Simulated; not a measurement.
## The energy per atom of Au2S (Pn-3m)

Aim: the relaxed structure and energy per atom of Au2S (Pn-3m), a reference for formation energies.

Calculated with an electronic-structure code; plane-wave PAW DFT, r2SCAN; relaxation of a reference phase for chemical potentials; PAW set soft_1.

## (1) The structure

Symmetry: Pn-3m, No. 224, cubic system. The conventional cell has a = 5.274 Å, b = 5.274 Å, c = 5.274 Å, α = 90.00°, β = 90.00°, γ = 90.00°. S has 4 Au at 2.28 Å nearest. Nearest to Au lie 2 S at 2.28 Å. Farther neighbours and most contacts between anions are not listed.

## (2) Reference phase

Lattice and positions are set free, within the symmetry that the program keeps.

The input, r2scan/input.yaml:

```yaml
crystal:
  lattice:
    - [5.2739822, 0.0, 0.0]
    - [0.0, 5.2739822, 0.0]
    - [0.0, 0.0, 5.2739822]
  atoms:
    - { symbol: S, position: [0.0, 0.0, 0.0] }
    - { symbol: S, position: [0.5, 0.5, 0.5] }
    - { symbol: Au, position: [0.25, 0.25, 0.75] }
    - { symbol: Au, position: [0.75, 0.25, 0.25] }
    - { symbol: Au, position: [0.25, 0.75, 0.25] }
    - { symbol: Au, position: [0.75, 0.75, 0.75] }
basis:
  ecutwfc: 500
  xc_grid: 2
hamiltonian:
  xc: r2scan
  pseudopotentials: { kind: paw, paw: { folder: soft_1 } }
kpoints:
  mp_grid: { grid: [5, 5, 5] }
scf:
  occupations: { method: fermi_dirac, width: 0.01 }
  max_iter: 150
output:
  forces: true
  stress: true
relax:
  f_tol: 0.01
  max_steps: 60
  cell: {}
checkpoint:
  write: "../r2scan.run"
  compress: false
  write_wavefunctions: false
  write_every: 100000
```

Started as:

```sh
> dft run input.yaml --threads 4 --pin off --max-ram 6594MiB --backend cpu --events-out ev --progress --plain --runs-dir out
```

Numbers of over 12 decimals in the logs are rounded to 6 here.

Log:

```text
[... repeated set-up lines and file paths are left out, and long positions are rounded to six places ...]
Engine: dft, x86_64-unknown-linux-gnu
Pseudopotentials: kind: paw
Pseudopotential: S, paw, valence charge 6, recommended cutoff 500 eV (meta_gga), soft_1/S.paw
Pseudopotential: Au, paw, valence charge 19, recommended cutoff 500 eV (meta_gga), soft_1/Au.paw
Functional definition: r2SCAN
  parameter k0 = 0.174
  parameter k1 = 0.065
  parameter a1 = 4.9479
  exchange = r2scan_x(k0 = k0, k1 = k1, a1 = a1)
  correlation = r2scan_c
Crystal: 6 atoms, lattice volume = 146.695 Å³
Basis set: ecut = 500 eV, 3743 PW (Γ), exchange–correlation on 80×80×80 points (8 copies of the dense FFT grid, shifted against one another)
Bands: 53, of which v1, the nominal top of the filled ones, is band 44 counted from 1 (43 counted from 0)
Symmetry: 48 space group operations
Space group: Pn-3m (ITA 224), of the structure as read, at distance tolerance 5.3e-5 Å
k-points: 10 of 125
Non-local potential: S, projectors of the file, l = 0: 2, l = 1: 2, l = 2: 1
Non-local potential: Au, projectors of the file, l = 0: 3, l = 1: 2, l = 2: 2, l = 3: 1
PAW form: soft (Blöchl's): semilocal exchange-correlation on the pseudo side does not see the compensation charge
PAW frozen core: S, regenerated for the run's functional (the file was generated under x = pbe(κ = 0.804, μ = 0.219515), c = pbe(β = 0.066725))
PAW frozen core: Au, regenerated for the run's functional (the file was generated under x = pbe(κ = 0.804, μ = 0.219515), c = pbe(β = 0.066725))
PAW one-centre angular grid: S, 302 points (default); XC on 160 Gauss nodes
PAW one-centre angular grid: Au, 590 points (default); XC on 160 Gauss nodes
Initial density: superposition of atomic densities (chi_scale 0.1, normalization cell, long waves kept (reshape's long-wave potential 0.00 eV rms))
Initial wavefunctions: pseudopotential atomic-orbital guess
Functional: x = r2scan, c = r2scan; τ floored in thin density (d = 2e-4 eV/Å³)
SCF iter   1: F=—  HF=-54473.294316 eV  |F-HF|=—  |Δ(HF+E_count)|=         —  Δρ=4.77e-2  dr2=2.86e0  dr2_τ=1.73e-1  ethr=3.10e-3  ⟨swp⟩=8.6  Hψ=2298  notcnv=0
preconditioner: auto → Resta (q_TF=auto, 2.506 Å⁻¹)  ε∞=7.4  [insulator: Δε(μ)=1.913 eV  Ē_g=9.058 eV  σ=0.010 eV  W_gap=1.00  n_scr=32 (ndim 8)  ℏωp=22.9 eV  f_vac=0.033  D(μ)=0.00/eV (n_scr^D=0)  ε∞_Penn≈7.4]
SCF iter   2: F=—  HF=-54472.829113 eV  |F-HF|=—  |Δ(HF+E_count)|=   4.65e-1  Δρ=2.02e-2  dr2=2.89e-1  dr2_τ=6.58e-2  ethr=3.10e-3  ⟨swp⟩=3.0  Hψ=905  notcnv=0  defer=28
SCF iter   3: F=—  HF=-54472.846427 eV  |F-HF|=—  |Δ(HF+E_count)|=   1.73e-2  Δρ=7.25e-3  dr2=2.86e-2  dr2_τ=2.63e-3  ethr=3.28e-4  ⟨swp⟩=3.0  Hψ=846  notcnv=0  defer=18
automatic band count: iteration 3 solves 52 bands in place of 53: the levels show a gap, and the empty bands left out lie too high to hold charge; the band table lists the bands solved (type scf.n_extra_bands for more)
SCF iter   4: F=—  HF=-54472.856282 eV  |F-HF|=—  |Δ(HF+E_count)|=   9.86e-3  Δρ=8.76e-4  dr2=8.34e-4  dr2_τ=8.93e-5  ethr=3.25e-5  ⟨swp⟩=2.2  Hψ=885  notcnv=0  defer=18
SCF iter   5: F=—  HF=-54472.856434 eV  |F-HF|=—  |Δ(HF+E_count)|=   1.52e-4  Δρ=1.95e-4  dr2=6.38e-5  dr2_τ=4.45e-6  ethr=9.48e-7  ⟨swp⟩=2.1  Hψ=770  notcnv=0  defer=18
SCF iter   6: F=—  HF=-54472.856462 eV  |F-HF|=—  |Δ(HF+E_count)|=   2.77e-5  Δρ=4.97e-5  dr2=4.79e-6  dr2_τ=1.19e-7  ethr=7.25e-8  ⟨swp⟩=3.0  Hψ=988  notcnv=0  defer=18
SCF iter   7: F=—  HF=-54472.856464 eV  |F-HF|=—  |Δ(HF+E_count)|=   1.66e-6  Δρ=1.32e-5  dr2=3.40e-7  dr2_τ=3.78e-8  ethr=5.44e-9  ⟨swp⟩=2.9  Hψ=796  notcnv=0  defer=18
SCF iter   8: F=-54472.856464 eV  HF=-54472.856464 eV  |F-HF|=6.62e-9  |Δ(HF+E_count)|=   3.77e-9  Δρ=3.07e-6  dr2=1.50e-8  dr2_τ=1.88e-9  ethr=1.14e-10  ⟨swp⟩=5.0  Hψ=1951  notcnv=0
SCF 1 converged in 8 iterations: F = -54472.856464 eV  dr2 = 1.50e-8
  greatest PAW one-centre occupation: 1.001 electrons in one spin orbital (limit 2), on the Au atom at site 5 (counted from 0), in its partial waves of l = 0
relax step   1: F+E_penalty+E_count = -54472.85646369 eV  Δ(F+E_penalty+E_count) = +0.000e0 eV  max|allowed force component| = 6.168e-18 eV/Å  Δτ_max = 0.0000 Å  P = +0.209 GPa  Ω = 146.695 Å³  (8 SCF iters, dr2 threshold 1.00e-7 eV, accepted)
[... the SCF cycles and remarks between the steps are left out from here to the last step ...]
relax step   2: F+E_penalty+E_count = -54472.85663968 eV  Δ(F+E_penalty+E_count) = -1.760e-4 eV  max|allowed force component| = 4.395e-17 eV/Å  Δτ_max = 0.0000 Å  P = +0.004 GPa  Ω = 147.076 Å³  energy of the carried Pulay correction = -7.655e-5 eV  (4 SCF iters, dr2 threshold 1.09e-7 eV, accepted)
Initial wavefunctions: pseudopotential atomic-orbital guess (no wavefunctions were taken with the density)
iter 1 solved again at ethr=4.53e-7 eV; its pass at ethr=3.10e-3 eV (dr2=3.99e-4 eV) is discarded
SCF iter   1: F=—  HF=-54472.856738 eV  |F-HF|=—  |Δ(HF+E_count)|=         —  Δρ=1.12e-5  dr2=6.48e-8  dr2_τ=4.76e-8  ethr=4.53e-7  ⟨swp⟩=4.3  Hψ=3887  notcnv=0
eigensolver tolerance schedule: the retry pair's looser diagonalisation over-reported the residual by 6158.92 of it (diagonalisation noise at 9.09 of the residual, at the tolerance the schedule requests for it); [...]
SCF iter   2: F=—  HF=-54472.856744 eV  |F-HF|=—  |Δ(HF+E_count)|=   5.76e-6  Δρ=5.59e-6  dr2=1.63e-8  dr2_τ=8.79e-9  ethr=7.36e-11  ⟨swp⟩=3.9  Hψ=1274  notcnv=0
SCF iter   3: F=—  HF=-54472.856744 eV  |F-HF|=—  |Δ(HF+E_count)|=   5.91e-8  Δρ=1.05e-6  dr2=1.52e-9  dr2_τ=2.23e-10  ethr=1.86e-11  ⟨swp⟩=2.0  Hψ=800  notcnv=0
SCF iter   4: F=—  HF=-54472.856744 eV  |F-HF|=—  |Δ(HF+E_count)|=  7.35e-10  Δρ=4.31e-7  dr2=3.13e-10  dr2_τ=1.85e-11  ethr=1.73e-12  ⟨swp⟩=2.3  Hψ=816  notcnv=0
SCF iter   5: F=-54472.856744 eV  HF=-54472.856744 eV  |F-HF|=3.64e-11  |Δ(HF+E_count)|=  1.82e-10  Δρ=1.59e-7  dr2=5.38e-11  dr2_τ=6.86e-12  ethr=1.00e-12  ⟨swp⟩=4.0  Hψ=2079  notcnv=0
SCF 3 converged in 5 iterations: F = -54472.856744 eV  dr2 = 5.38e-11
relax step   3: F+E_penalty+E_count = -54472.85674387 eV  Δ(F+E_penalty+E_count) = -1.042e-4 eV  max|allowed force component| = 4.472e-17 eV/Å  Δτ_max = 0.0000 Å  P = +0.005 GPa  Ω = 147.076 Å³  stress off target by 4.57e-3 GPa  SCF on the basis re-selected at this cell (its energy is not comparable with the rows above)  (5 SCF iters)
basis re-selected at this cell: Δ(F+E_penalty+E_count) = -1.042e-4 eV, ΔP = +0.001 GPa vs the last step (what re-selecting the basis moved, of the pressure what is left beyond the Pulay correction that the steps carried, after the strain that the cell walked [...]
SCF converged after 5 iterations
Free energy (F): -54472.856744 eV
Harris-Foulkes:  -54472.856744 eV  (|F-HF|=3.64e-11)
Internal energy: -54472.856744 eV  (E = F + TS)
E sigma→0 (E₀):  -54472.856744 eV
Fermi energy:    9.795624 eV
--- Per-component energies (eV) ---
  E_band       = -1668.560936
  E_kinetic    = 2529.583853
  E_local      = -10921.744418  (includes V_loc(G=0)·N_el)
  E_nonlocal   = 463.211814
  E_hartree    = 4590.584104
  E_xc         = -989.122521
  E_vxc        = -1342.390118  (∫ρ·V_xc dr)
  E_paw        = -40257.971703  (= ΣΔE_a)
  E_vpaw       = -1669.339853  (= ΣTr[D̂ρ^β])
  E_aug_tail   = 0.000591  (compensation charges beyond the density's cutoff)
  E_vtau       = 90.948246  (kinetic-family band-sum trace: ∫τ·v_τ [+ j·A + Jᵃ·Aᵃ] dr)
  E_ewald      = -9886.473139
  E_core_change = -0.925326  (= ΣΔE_core)
  E_smearing   = -0.000000  (= −TS)
  E_closure    = -0.000000  (closes the sum)
  Σ components = -54472.856744   (vs F -54472.856744, Δ=0.00e0)
--- Forces (eV/Å), atoms counted from 1 ---
  atom   1  S     -0.00000000    -0.00000000    -0.00000000
  atom   2  S      0.00000000     0.00000000     0.00000000
  atom   3  Au     0.00000000     0.00000000     0.00000000
  atom   4  Au     0.00000000    -0.00000000    -0.00000000
  atom   5  Au    -0.00000000    -0.00000000     0.00000000
  atom   6  Au    -0.00000000     0.00000000     0.00000000
  max |Σ_I F_I| component: 9.25e-18 eV/Å
--- Stress (GPa, compression-positive) ---
        0.004569       0.000000      -0.000000
        0.000000       0.004569       0.000000
       -0.000000       0.000000       0.004569
  P = ⅓ Tr σ = 0.0046 GPa (0.046 kbar)
--- Relaxed structure (2 steps of the walk, 2 accepted, 1 SCFs on fresh bases) ---
  F+E_penalty+E_count = -54472.85674387 eV   max|allowed force component| = 4.472e-17 eV/Å   (the final SCF, on the basis selected at the relaxed cell)
  cell:  # Å, volume = 147.0755 Å³
    - [5.278536, 0, 0]
    - [0, 5.278536, 0]
    - [0, 0, 5.278536]
  atoms:
    - { symbol: S, position: [0, 0, 0] }
    - { symbol: S, position: [0.500000, 0.500000, 0.500000] }
    - { symbol: Au, position: [0.250000, 0.250000, 0.750000] }
    - { symbol: Au, position: [0.750000, 0.250000, 0.250000] }
    - { symbol: Au, position: [0.250000, 0.750000, 0.250000] }
    - { symbol: Au, position: [0.750000, 0.750000, 0.750000] }
```

It took 4.1 s on 4 threads of Intel Xeon Platinum 8559C (Emerald Rapids), shared host; peak memory 0.65 GiB.

Little changed from the start: no atom moved by 0.005 Å and no cell edge by 0.1 %.

Numbers from this step:

* energy per atom on the program's zero: -9078.8095 eV

## (3) Results

| Property | Result |
| --- | --- |
| formation energy from S (Pnnm) and Au (fcc) | -0.115 eV/atom |
| volume per atom, start and end | 24.45 and 24.51 Å³ |
| cell vectors at the end, lengths | 5.279, 5.279, 5.279 Å |

What this shows: The energy per atom is on the program's own zero and has a meaning only in differences between runs alike.

[Logs are printed without paths, hosts, clocks, repeated set-up lines and the standing remarks that a program may print on its own settings, such as how far it seeks lower states.]

[Elemental Th, Pa, Ac and Ra were run at their measured lattice, without relaxation.]

[Hosts, paths, dates, database ids (printed as entryN), source tags and the programs' standing remarks are cut or masked in the printed files.]
